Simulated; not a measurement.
## ZnSe (Stilleite, F-43m) under biaxial strain in the (001) plane

Aim: how do the optical modes of ZnSe (Stilleite, F-43m) shift and split under this strain?

Method: DFT PBE, scalar-relativistic, plane waves, PAW; PAW set soft_1.

## 1. Set-up

It takes space group F-43m (No. 216, cubic). Conventional cell: a = 5.668 Å, b = 5.668 Å, c = 5.668 Å, α = 90.00°, β = 90.00°, γ = 90.00°. Zn has 4 Se at 2.45 Å nearest. Nearest to Se lie 4 Zn at 2.45 Å. Farther neighbours and most contacts between anions are not listed.

## 2. Relaxation

Harmonic phonons are second derivatives at a point where the forces vanish, and they are wanted at zero stress, so atoms and cell are relaxed first.

input.yaml reads:

```yaml
crystal:
  lattice:
    - [0.0, 2.8338, 2.8338]
    - [2.8338, 0.0, 2.8338]
    - [2.8338, 2.8338, 0.0]
  atoms:
    - { symbol: Zn, position: [0.0, 0.0, 0.0] }
    - { symbol: Se, position: [0.75, 0.75, 0.75] }
kpoints:
  mp_grid: { grid: [8, 8, 8] }
hamiltonian:
  xc: pbe
  pseudopotentials: { kind: paw, paw: { folder: soft_1 } }
scf:
  occupations: { method: gaussian, width: 0.02 }
output:
  forces: true
  stress: true
  eigenvalues: true
  write_density: true
  write_potential: true
  elf: true
  volumetric_format: npy
relax:
  adjacent_minimum: "off"
  f_tol: 0.005
  max_steps: 80
  cell: { stress_tol: 0.05 }
```

On the command line:

```
dft run input.yaml --threads 4 --pin off --max-ram 10240MiB --backend cpu --events-out ev --progress --plain --runs-dir out
```

Numbers of over 12 decimals in the logs are rounded to 6 here.

The program printed:

```text
Engine: dft, x86_64-unknown-linux-gnu
Pseudopotentials: kind: paw
Pseudopotential: Zn, paw, valence charge 12, recommended cutoff 420 eV (normal), soft_1/Zn.paw
Pseudopotential: Se, paw, valence charge 16, recommended cutoff 420 eV (normal), soft_1/Se.paw
Functional definition: PBE
  parameter kappa = 0.804
  parameter beta = 0.066725
  exchange = pbe_x(kappa = kappa, mu = beta*pi^2/3)
  correlation = pbe_c(beta = beta)
Crystal: 2 atoms, lattice volume = 45.513 Å³
Basis set: ecut = 420 eV, 893 PW (Γ), exchange–correlation on 54×54×54 points (8 copies of the dense FFT grid, shifted against one another)
Bands: 18, of which v1, the nominal top of the filled ones, is band 14 counted from 1 (13 counted from 0)
Symmetry: 24 space group operations
Space group: F-43m (ITA 216), of the structure as read, at distance tolerance 3.6e-5 Å
k-points: 29 of 512 (time reversal used)
Non-local potential: Zn, projectors of the file, l = 0: 2, l = 1: 2, l = 2: 3, l = 3: 1
Non-local potential: Se, projectors of the file, l = 0: 2, l = 1: 2, l = 2: 3, l = 3: 1
PAW form: soft (Blöchl's): semilocal exchange-correlation on the pseudo side does not see the compensation charge
PAW one-centre angular grid: Zn, 590 points (default); XC on 64 Gauss nodes
PAW one-centre angular grid: Se, 590 points (default); XC on 64 Gauss nodes
Initial density: superposition of atomic densities (chi_scale 0.1, normalization cell, long waves kept (reshape's long-wave potential 0.00 eV rms))
Initial wavefunctions: pseudopotential atomic-orbital guess
Functional: x = pbe(κ = 0.804, μ = 0.219515), c = pbe(β = 0.066725)
SCF iter   1: F=—  HF=-8789.872802 eV  |F-HF|=—  |Δ(HF+E_count)|=         —  Δρ=6.16e-2  dr2=1.06e0  ethr=3.10e-3  ⟨swp⟩=6.2  Hψ=2843  notcnv=0
preconditioner: auto → none  [insulator: Δε(μ)=1.156 eV  Ē_g=12.790 eV  σ=0.020 eV  W_gap=1.00  n_scr=14 (ndim 8)  ℏωp=23.4 eV  f_vac=0.060  D(μ)=0.00/eV (n_scr^D=0)  ε∞_Penn≈4.3]
SCF iter   2: F=—  HF=-8789.629472 eV  |F-HF|=—  |Δ(HF+E_count)|=   2.43e-1  Δρ=2.57e-2  dr2=1.99e-1  ethr=3.10e-3  ⟨swp⟩=3.0  Hψ=1208  notcnv=0
SCF iter   3: F=—  HF=-8789.542984 eV  |F-HF|=—  |Δ(HF+E_count)|=   8.65e-2  Δρ=1.23e-2  dr2=3.65e-2  ethr=7.12e-4  ⟨swp⟩=2.1  Hψ=1104  notcnv=0
SCF iter   4: F=—  HF=-8789.537417 eV  |F-HF|=—  |Δ(HF+E_count)|=   5.57e-3  Δρ=2.80e-3  dr2=2.07e-3  ethr=1.30e-4  ⟨swp⟩=2.0  Hψ=1104  notcnv=0
SCF iter   5: F=—  HF=-8789.537706 eV  |F-HF|=—  |Δ(HF+E_count)|=   2.89e-4  Δρ=1.03e-3  dr2=3.13e-4  ethr=7.38e-6  ⟨swp⟩=2.0  Hψ=899  notcnv=0
SCF iter   6: F=—  HF=-8789.537788 eV  |F-HF|=—  |Δ(HF+E_count)|=   8.19e-5  Δρ=7.90e-5  dr2=2.18e-6  ethr=1.12e-6  ⟨swp⟩=2.0  Hψ=940  notcnv=0
SCF iter   7: F=—  HF=-8789.537789 eV  |F-HF|=—  |Δ(HF+E_count)|=   5.53e-7  Δρ=3.62e-5  dr2=5.31e-7  ethr=7.80e-9  ⟨swp⟩=2.0  Hψ=928  notcnv=0
SCF iter   8: F=-8789.537788 eV  HF=-8789.537788 eV  |F-HF|=3.81e-8  |Δ(HF+E_count)|=   1.33e-7  Δρ=1.39e-5  dr2=4.77e-8  ethr=3.57e-10  ⟨swp⟩=6.1  Hψ=3560  notcnv=0
SCF 1 converged in 8 iterations: F = -8789.537788 eV  dr2 = 4.77e-8
  greatest PAW one-centre occupation: 1.000 electrons in one spin orbital (limit 2), on the Se atom at site 1 (counted from 0), in its partial waves of l = 2
relax step   1: F+E_penalty+E_count = -8789.53778842 eV  Δ(F+E_penalty+E_count) = +0.000e0 eV  max|allowed force component| = 1.093e-16 eV/Å  Δτ_max = 0.0000 Å  P = +2.105 GPa  Ω = 45.513 Å³  (8 SCF iters, dr2 threshold 1.00e-7 eV, accepted)
Crystal: 2 atoms, lattice volume = 46.675 Å³
Basis set: ecut = 420 eV, 941 PW (Γ), exchange–correlation on 54×54×54 points (8 copies of the dense FFT grid, shifted against one another)
Initial density: handed on by an earlier stage of this run
Initial wavefunctions: those handed on with the density
iter 1 solved again at ethr=1.50e-6 eV; its pass at ethr=3.10e-3 eV (dr2=4.20e-4 eV) is discarded
SCF iter   1: F=—  HF=-8789.546819 eV  |F-HF|=—  |Δ(HF+E_count)|=         —  Δρ=8.24e-4  dr2=4.10e-4  ethr=1.50e-6  ⟨swp⟩=2.0  Hψ=3567  notcnv=0
preconditioner: auto → none  [insulator: Δε(μ)=1.192 eV  Ē_g=11.781 eV  σ=0.020 eV  W_gap=1.00  n_scr=14 (ndim 8)  ℏωp=23.1 eV  f_vac=0.127  D(μ)=0.00/eV (n_scr^D=0)  ε∞_Penn≈4.8]
SCF iter   2: F=—  HF=-8789.546750 eV  |F-HF|=—  |Δ(HF+E_count)|=   6.83e-5  Δρ=4.64e-4  dr2=6.81e-5  ethr=1.46e-6  ⟨swp⟩=2.0  Hψ=794  notcnv=0
SCF iter   3: F=—  HF=-8789.546755 eV  |F-HF|=—  |Δ(HF+E_count)|=   4.32e-6  Δρ=2.39e-4  dr2=2.21e-5  ethr=2.43e-7  ⟨swp⟩=2.0  Hψ=754  notcnv=0
SCF iter   4: F=—  HF=-8789.546751 eV  |F-HF|=—  |Δ(HF+E_count)|=   3.17e-6  Δρ=7.86e-5  dr2=1.43e-6  ethr=7.90e-8  ⟨swp⟩=2.0  Hψ=754  notcnv=0
SCF iter   5: F=-8789.546752 eV  HF=-8789.546752 eV  |F-HF|=3.52e-8  |Δ(HF+E_count)|=   2.97e-7  Δρ=1.70e-5  dr2=1.03e-7  ethr=7.14e-10  ⟨swp⟩=6.9  Hψ=3505  notcnv=0
SCF 2 converged in 5 iterations: F = -8789.546752 eV  dr2 = 1.03e-7
relax step   2: F+E_penalty+E_count = -8789.54675182 eV  Δ(F+E_penalty+E_count) = -8.963e-3 eV  max|allowed force component| = 5.349e-17 eV/Å  Δτ_max = 0.0000 Å  P = +0.531 GPa  Ω = 46.675 Å³  energy of the carried Pulay correction = -4.627e-4 eV  (5 SCF iters, dr2 threshold 2.00e-7 eV, accepted)
Crystal: 2 atoms, lattice volume = 47.080 Å³
iter 1 solved again at ethr=2.70e-7 eV; its pass at ethr=3.10e-3 eV (dr2=7.56e-5 eV) is discarded
SCF iter   1: F=—  HF=-8789.547303 eV  |F-HF|=—  |Δ(HF+E_count)|=         —  Δρ=2.79e-4  dr2=4.76e-5  ethr=2.70e-7  ⟨swp⟩=3.1  Hψ=3259  notcnv=0
preconditioner: auto → none  [insulator: Δε(μ)=1.153 eV  Ē_g=11.746 eV  σ=0.020 eV  W_gap=1.00  n_scr=14 (ndim 8)  ℏωp=23.0 eV  f_vac=0.127  D(μ)=0.00/eV (n_scr^D=0)  ε∞_Penn≈4.8]
SCF iter   2: F=—  HF=-8789.547300 eV  |F-HF|=—  |Δ(HF+E_count)|=   3.55e-6  Δρ=1.63e-4  dr2=8.30e-6  ethr=1.70e-7  ⟨swp⟩=2.0  Hψ=694  notcnv=0
SCF iter   3: F=—  HF=-8789.547300 eV  |F-HF|=—  |Δ(HF+E_count)|=   5.61e-7  Δρ=7.91e-5  dr2=2.53e-6  ethr=2.97e-8  ⟨swp⟩=2.0  Hψ=754  notcnv=0
SCF iter   4: F=-8789.547300 eV  HF=-8789.547300 eV  |F-HF|=4.26e-8  |Δ(HF+E_count)|=   1.94e-7  Δρ=2.78e-5  dr2=1.79e-7  ethr=7.14e-10  ⟨swp⟩=6.9  Hψ=3651  notcnv=0
SCF 3 converged in 4 iterations: F = -8789.547300 eV  dr2 = 1.79e-7
relax step   3: F+E_penalty+E_count = -8789.54730020 eV  Δ(F+E_penalty+E_count) = -5.484e-4 eV  max|allowed force component| = 5.580e-17 eV/Å  Δτ_max = 0.0000 Å  P = +0.031 GPa  Ω = 47.080 Å³  energy of the carried Pulay correction = -6.195e-4 eV  (4 SCF iters, dr2 threshold 2.00e-7 eV, accepted)
Basis set: ecut = 420 eV, 941 PW (Γ), exchange–correlation on 60×60×60 points (8 copies of the dense FFT grid, shifted against one another)
Initial wavefunctions: pseudopotential atomic-orbital guess (no wavefunctions were taken with the density)
iter 1 solved again at ethr=1.30e-7 eV; its pass at ethr=3.10e-3 eV (dr2=3.65e-5 eV) is discarded
SCF iter   1: F=—  HF=-8789.537978 eV  |F-HF|=—  |Δ(HF+E_count)|=         —  Δρ=8.39e-4  dr2=1.60e-5  ethr=1.30e-7  ⟨swp⟩=3.0  Hψ=4334  notcnv=0
preconditioner: auto → none  [insulator: Δε(μ)=1.158 eV  Ē_g=11.755 eV  σ=0.020 eV  W_gap=1.00  n_scr=14 (ndim 8)  ℏωp=23.0 eV  f_vac=0.129  D(μ)=0.00/eV (n_scr^D=0)  ε∞_Penn≈4.8]
SCF iter   2: F=—  HF=-8789.545335 eV  |F-HF|=—  |Δ(HF+E_count)|=   7.36e-3  Δρ=4.19e-4  dr2=3.74e-6  ethr=5.72e-8  ⟨swp⟩=2.0  Hψ=877  notcnv=0
SCF iter   3: F=—  HF=-8789.547592 eV  |F-HF|=—  |Δ(HF+E_count)|=   2.26e-3  Δρ=1.47e-4  dr2=6.23e-7  ethr=1.34e-8  ⟨swp⟩=2.0  Hψ=859  notcnv=0
SCF iter   4: F=—  HF=-8789.547891 eV  |F-HF|=—  |Δ(HF+E_count)|=   2.99e-4  Δρ=3.10e-5  dr2=1.22e-7  ethr=2.23e-9  ⟨swp⟩=2.4  Hψ=891  notcnv=0
SCF iter   5: F=—  HF=-8789.547899 eV  |F-HF|=—  |Δ(HF+E_count)|=   8.77e-6  Δρ=1.43e-5  dr2=5.26e-8  ethr=4.37e-10  ⟨swp⟩=2.0  Hψ=782  notcnv=0
SCF iter   6: F=—  HF=-8789.547899 eV  |F-HF|=—  |Δ(HF+E_count)|=   2.50e-8  Δρ=2.48e-6  dr2=1.06e-9  ethr=1.88e-10  ⟨swp⟩=2.0  Hψ=734  notcnv=0
SCF iter   7: F=—  HF=-8789.547899 eV  |F-HF|=—  |Δ(HF+E_count)|=   4.94e-8  Δρ=5.83e-7  dr2=5.92e-11  ethr=3.80e-12  ⟨swp⟩=2.0  Hψ=782  notcnv=0
SCF iter   8: F=-8789.547899 eV  HF=-8789.547899 eV  |F-HF|=1.64e-11  |Δ(HF+E_count)|=   3.67e-9  Δρ=1.03e-7  dr2=8.73e-12  ethr=1.00e-12  ⟨swp⟩=6.0  Hψ=2319  notcnv=0
SCF 4 converged in 8 iterations: F = -8789.547899 eV  dr2 = 8.73e-12
relax step   4: F+E_penalty+E_count = -8789.54789938 eV  Δ(F+E_penalty+E_count) = -5.992e-4 eV  max|allowed force component| = 4.510e-17 eV/Å  Δτ_max = 0.0000 Å  P = +0.029 GPa  Ω = 47.080 Å³  stress off target by 2.88e-2 GPa  SCF on the basis re-selected at this cell (its energy is not comparable with the rows above)  (8 SCF iters)
basis re-selected at this cell: Δ(F+E_penalty+E_count) = -5.992e-4 eV, ΔP = -0.002 GPa vs the last step (what re-selecting the basis moved, of the pressure what is left beyond the Pulay correction that the steps carried, after the strain that the cell walked since its last selection, with what the two solves' SCF thresholds leave and, on support functions, any second-order correction that the steps lacked; it is no measure of the basis error at this ecutwfc). The dense FFT grid was sized anew with the basis: this SCF ran on 30×30×30 points, the steps before it on 27×27×27, so part of this shift can come from that change (see relax.cell in the input reference). [rest of the remark cut]
SCF converged after 8 iterations
Free energy (F): -8789.547899 eV
Harris-Foulkes:  -8789.547899 eV  (|F-HF|=1.64e-11)
Internal energy: -8789.547899 eV  (E = F + TS)
E sigma→0 (E₀):  -8789.547899 eV
Fermi energy:    6.669973 eV
--- Per-component energies (eV) ---
  E_band       = -398.135080
  E_kinetic    = 257.385905
  E_local      = -4890.697316  (includes V_loc(G=0)·N_el)
  E_nonlocal   = 466.264029
  E_hartree    = 2259.346393
  E_xc         = -163.119555
  E_vxc        = -140.837957  (∫ρ·V_xc dr)
  E_paw        = -4028.304619  (= ΣΔE_a)
  E_vpaw       = -608.942093  (= ΣTr[D̂ρ^β])
  E_aug_tail   = -0.000621  (compensation charges beyond the density's cutoff)
  E_ewald      = -2690.422114
  E_smearing   = -0.000000  (= −TS)
  E_closure    = -0.000000  (closes the sum)
  Σ components = -8789.547899   (vs F -8789.547899, Δ=0.00e0)
--- Forces (eV/Å), atoms counted from 1 ---
  atom   1  Zn    -0.00000000     0.00000000     0.00000000
  atom   2  Se     0.00000000    -0.00000000    -0.00000000
  max |Σ_I F_I| component: 8.56e-17 eV/Å
--- Stress (GPa, compression-positive) ---
        0.028788       0.000000       0.000000
        0.000000       0.028788       0.000000
        0.000000       0.000000       0.028788
  P = ⅓ Tr σ = 0.0288 GPa (0.288 kbar)
--- Band table (eV; the first three rows and the last of 29) ---
  k-point 0: bands = [... 10 lower, 0.0092, 6.0942, 6.0942, 6.0942, 7.2454, 11.9113, 11.9113, 11.9113]
  k-point 1: bands = [... 10 lower, 0.0080, 4.7983, 5.9515, 5.9515, 8.2398, 11.8267, 12.1537, 12.1537]
  k-point 2: bands = [... 10 lower, 0.0094, 3.1344, 5.6451, 5.6451, 8.7493, 12.5218, 12.5218, 12.5605]
  k-point 28: bands = [... 10 lower, 0.2833, 1.5714, 3.4699, 3.5867, 11.4819, 11.5777, 12.9862, 13.8100]
--- Relaxed structure (3 steps of the walk, 3 accepted, 1 SCFs on fresh bases) ---
  F+E_penalty+E_count = -8789.54789938 eV   max|allowed force component| = 4.510e-17 eV/Å   (the final SCF, on the basis selected at the relaxed cell)
  cell:  # Å, volume = 47.0798 Å³
    - [0, 2.865947, 2.865947]
    - [2.865947, 0, 2.865947]
    - [2.865947, 2.865947, 0]
  atoms:
    - { symbol: Zn, position: [0, 0, 0] }
    - { symbol: Se, position: [0.750000, 0.750000, 0.750000] }
```

Elapsed: 9.2 s, on 4 threads of AMD EPYC (Zen 3), shared host; peak memory 0.4 GiB; 22 s of CPU time.

The steps of the relaxation:

| step | energy less that of the first step (eV) | largest force component (eV/Å) | pressure (GPa) | volume (Å³) |
| --- | --- | --- | --- | --- |
| 1 | 0.0000 | 0.0000 | 2.11 | 45.51 |
| 2 | -0.0090 | 0.0000 | 0.53 | 46.67 |
| 3 | -0.0095 | 0.0000 | 0.03 | 47.08 |
| 4* | -0.0101 | 0.0000 | 0.03 | 47.08 |

Relaxation steps marked * repeat the geometry before them on a plane-wave basis chosen anew for their cell, so energy and pressure can jump there.

Forces are held to the 24 operations that the run works with; a distortion that breaks them can't arise in this run.

| conventional cell, symmetrised | before | after | change |
| --- | --- | --- | --- |
| a (Å) | 5.668 | 5.732 | +1.1 % |
| b (Å) | 5.668 | 5.732 | +1.1 % |
| c (Å) | 5.668 | 5.732 | +1.1 % |
| volume (Å³/atom) | 22.76 | 23.54 | +3.4 % |

Final coordinates:

```xyz
2
Lattice="0.0000 2.8659 2.8659 2.8659 0.0000 2.8659 2.8659 2.8659 0.0000" Properties=species:S:1:pos:R:3 pbc="T T T"
Zn    0.0000    0.0000    0.0000
Se    4.2989    4.2989    4.2989
```

Numbers from this step:

```
pressure          : 0.02879 GPa
gap on the k-mesh : 1.151 eV
volume per atom   : 23.54 Å³
```

Electrostatic potential energy in the ac plane of a cell with a along [110], b along [-110] and c along [001] of the cube at fractional y = 0.000, with atoms of Zn and Se within 0.2 Å of it. With pseudopotentials it is smooth inside the atoms' cores, unlike the true potential.

Values in eV, 9 rows by 16 columns, each cell a mean:
```
-42 -17   7  10  10   8  -5 -38 -42 -17   7  10  10   8  -5 -38
  0   6   9  10  11  10   8   2   0   6   9  10  11  10   8   2
 10  10  11  11  11  11  10  10  10  10  11  11  11  11  10  10
 11  11  11  10  10  11  11  11  11  11  11  10  10  11  11  11
 11  11  10   8   8   9  11  11  11  11  10   8   8   9  11  11
 11   9   2  -7  -7  -3   8  11  11   9   2  -7  -7  -3   8  11
  9   7  -7   5  10  -9   4   9   9   7  -7   5  10  -9   4   9
-10   1  -2  -7  -4  -6   3  -7 -10   1  -2  -7  -4  -6   3  -7
-47 -23   5   5   4   6  -9 -44 -47 -23   5   5   4   6  -9 -44
```
Columns run along a (8.1 Å; values clipped at the 3rd and 97th percentile), rows up along c (5.7 Å), edges of the conventional cell, whose origin can differ from the input's. Atoms in or near the plane, at fractional coordinates: Zn at (0.50, 0.00), Zn at (0.00, 0.00), Se at (0.75, 0.25), Se at (0.25, 0.25).

ELF in the ac plane of a cell with a along [110], b along [-110] and c along [001] of the cube at fractional y = 0.000, with atoms of Zn and Se within 0.2 Å of it. It is the smooth field of the valence electrons, not physical close to the nuclei.

Ten even steps from '_' (0.00) to '@' (0.80), each cell a mean:
```
____..::::----::::..______..::::------::::..__
....::....____....::..__....::....__....::....
..::....________....::........__________......
......____________............__________......
..____________________....__________________..
______________________________________________
________........________________......________
______::--++++--..__________..::==++==::..____
____::++##%%%%##++::______..==**%%%%%%**--..__
__..++%%@@@@@@@@%%++..____--**%%@@@@@@%%**--__
__--##@@%%****%%%%##--__..++%%@@##++##@@%%++..
..==%%@@##::::##@@%%==..::**@@%%==..==%%@@**::
::--##@@%%--==%%@@##--::::++@@@@++--**@@@@++::
..::==@@@@%%%%@@@@==::....--##@@@@%%@@@@##--..
__..::**@@@@@@@@**::..____..==%%@@@@@@%%--..__
____..--**####**--..______..::==######==::____
```
Columns run along a (8.1 Å), rows up along c (5.7 Å), edges of the conventional cell, whose origin can differ from the input's. Atoms in or near the plane, at fractional coordinates: Zn at (0.50, 0.00), Zn at (0.00, 0.00), Se at (0.75, 0.25), Se at (0.25, 0.25).

Valence density in the ac plane of a cell with a along [110], b along [-110] and c along [001] of the cube at fractional y = 0.000, with atoms of Zn and Se within 0.2 Å of it. It is the smooth field of the valence electrons, not physical close to the nuclei.

Ten steps, logarithmic in the rise over the least value, from '_' (0 e/Å³) to '@' (43 e/Å³), each cell a mean:
```
%%++..____________..++%%##--..__________..--##
--::..____________..::----..______________..--
..____________________....__________________..
______________________________________________
______________________________________________
______________________________________________
______________________________________________
______________________________________________
__________....__________________......________
______....::::....____________..::::::..______
______..--****--..__________..::++**++::..____
____..::++@@@@++::..________..--##@@##--..____
____..::==%%%%==::..________..--**%%**--..____
::......::====::......::......::--==--::......
**--................--**++::..............::++
@@**::..________..::**@@%%--..__________..--%%
```
Columns run along a (8.1 Å), rows up along c (5.7 Å), edges of the conventional cell, whose origin can differ from the input's. Atoms in or near the plane, at fractional coordinates: Zn at (0.50, 0.00), Zn at (0.00, 0.00), Se at (0.75, 0.25), Se at (0.25, 0.25).

In this step the volume went from 22.76 to 23.54 Å³/atom.

## 3. Tight relaxation

A first tight relaxation and response on 8×8×8 k points, not shown, drew a warning on the mesh, so the tight relaxation is repeated on 12×12×12 points.

input.yaml reads:

```yaml
crystal:
  lattice:
    - [0.0, 2.8663145182, 2.8663145182]
    - [2.8663145182, 0.0, 2.8663145182]
    - [2.8663145182, 2.8663145182, 0.0]
  atoms:
    - { symbol: Zn, position: [0.0, 0.0, 0.0] }
    - { symbol: Se, position: [0.75, 0.75, 0.75] }
kpoints:
  mp_grid: { grid: [12, 12, 12] }
hamiltonian:
  xc: pbe
  pseudopotentials: { kind: paw, paw: { folder: soft_1 } }
scf:
  occupations: { method: fixed }
output:
  forces: true
  stress: true
  eigenvalues: true
relax:
  adjacent_minimum: "off"
  f_tol: 0.001
  max_steps: 60
  cell: { stress_tol: 0.01 }
```

The program printed:

```text
[...]
Crystal: 2 atoms, lattice volume = 47.098 Å³
Basis set: ecut = 420 eV, 941 PW (Γ), exchange–correlation on 60×60×60 points (8 copies of the dense FFT grid, shifted against one another)
Bands: 18, of which v1, the nominal top of the filled ones, is band 14 counted from 1 (13 counted from 0)
Symmetry: 24 space group operations
[...]
k-points: 72 of 1728 (time reversal used)
[...]
k-point 71: bands = [... 10 lower, 0.2790, 1.5679, 3.4660, 3.5829, 11.4747, 11.5723, 12.9802, 13.8046]
--- Relaxed structure (1 steps of the walk, 1 accepted, 1 SCFs on fresh bases) ---
[...]
cell:  # Å, volume = 47.0979 Å³
    - [0.0, 2.8663145182, 2.8663145182]
    - [2.8663145182, 0.0, 2.8663145182]
    - [2.8663145182, 2.8663145182, 0.0]
  atoms:
    - { symbol: Zn, position: [0.0, 0.0, 0.0] }
    - { symbol: Se, position: [0.750000, 0.750000, 0.750000] }
[key lines of the parts left out:]
SCF converged after 6 iterations
Free energy (F): -8789.548652 eV
Fermi energy:    6.088519 eV
P = ⅓ Tr σ = 0.0071 GPa (0.071 kbar)
```

It took 7.6 s on 4 threads; peak memory 0.44 GiB; 26 s of CPU time.

Little changed from the start: no atom moved by 0.005 Å and no cell edge by 0.1 %.

This step gave:

| Item | Value |
| --- | --- |
| pressure | 0.007079 GPa |
| gap on the k-mesh | 1.150 eV |
| volume per atom | 23.55 Å³ |

The forces vanish by symmetry and the pressure is 0.007 GPa, within the tolerances set. The cell now holds 23.55 Å³/atom.

[end of part 1 of 3]

[Logs are printed without paths, hosts, clocks, repeated set-up lines and the standing remarks that a program may print on its own settings, such as how far it seeks lower states.]

[Hosts, paths, dates, database ids (printed as entryN), source tags and the programs' standing remarks are cut or masked in the printed files.]
